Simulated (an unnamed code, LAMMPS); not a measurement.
**What do other settings change for amorphous 37HfO2-63TiO2 (mol %) (90 atoms)?**

Density of this cell: 5.41 g/cm³. The cell holds 90 atoms: 11 Hf, 19 Ti and 60 O. Its edges and angles: a = 10.556 Å, b = 10.556 Å, c = 10.556 Å, α = 90.0°, β = 90.0°, γ = 90.0°. 90 atoms (11 Zr, 19 Ti, 60 O) placed at random at 4.16 g/cm³, melted at 5000 K for 10 ps at fixed volume with the Morse and Coulomb pair potential with partial charges (Pedone, Malavasi, Menziani, Cormack and Segre, J. Phys. Chem. B 110, 11780 (2006)). Quenched from 5000 K to 300 K at 200 K/ps and fixed volume, held 10 ps at zero pressure, then minimised at fixed cell. Then Zr was replaced by Hf and the cell scaled by 1.008 (the potential has no terms for the new elements, so the cell is a start for a DFT relaxation).

Geometry: as in the input.

Reference run: Kohn-Sham DFT, PBE, PAW (set soft_2), plane waves (unnamed code), cutoff 420 eV, Γ point, fermi-dirac smearing of 0.025 eV.

| Property | Result |
| --- | --- |
| r.m.s. force component | 0.6272 eV/Å |
| pressure | -3.829 GPa |
| gap (highest filled to lowest empty level) | 2.443 eV |
| SCF cycles | 13 |
| time | 25 s on 4 threads of AMD EPYC 7R13 (Zen 3), shared host |

Q: Estimate how much each variant changes the results, and its time and memory.
- functional HSE06
- functional r2SCAN (500 eV)
- functional LDA
- functional PBE0
- functional PBEsol
- hamiltonian.xc = "rpbe"

Differences are against the plane-wave reference (Kohn-Sham DFT, PBE, PAW (set soft_2), plane waves), whose r.m.s. force component is 0.627 eV/Å. Times are for 4 threads of AMD EPYC 7R13 (Zen 3), shared host. The reference's time includes grids, which some other runs skip.

```csv
run,"Δ force, r.m.s. (meV/Å)",share of r.m.s. force (%),Δ pressure (GPa),Δ gap (eV),cycles,time,host memory (GiB)
reference,-,-,-,-,13,25 s,1.9
functional HSE06,158,25.2,-5.65,1.49,30,7.8 min,4.7
functional r2SCAN (500 eV),53.3,8.50,-4.42,0.321,12,43 s,3.7
functional LDA,132,21.0,-10.1,-0.0569,13,22 s,1.8
functional PBE0,160,25.5,-5.73,2.26,27,7.8 min,4.9
functional PBEsol,63.9,10.2,-5.25,-0.0176,13,23 s,1.9
hamiltonian.xc = "rpbe",39.7,6.33,3.94,0.0169,13,24 s,1.9
```

Among the changes of functional, dispersion, potentials or spin set against this reference that can be judged, functional PBE0 moves the forces most, by 160 meV/Å r.m.s. (25 %). Left aside here: hamiltonian.xc = "rpbe" (40 meV/Å). The gap changes by +1.49 eV with HSE06. 

[Logs are printed without paths, hosts, clocks, repeated set-up lines and the standing remarks that a program may print on its own settings, such as how far it seeks lower states.]

[Hosts, paths, dates, database ids (printed as entryN), source tags and the programs' standing remarks are cut or masked in the printed files.]
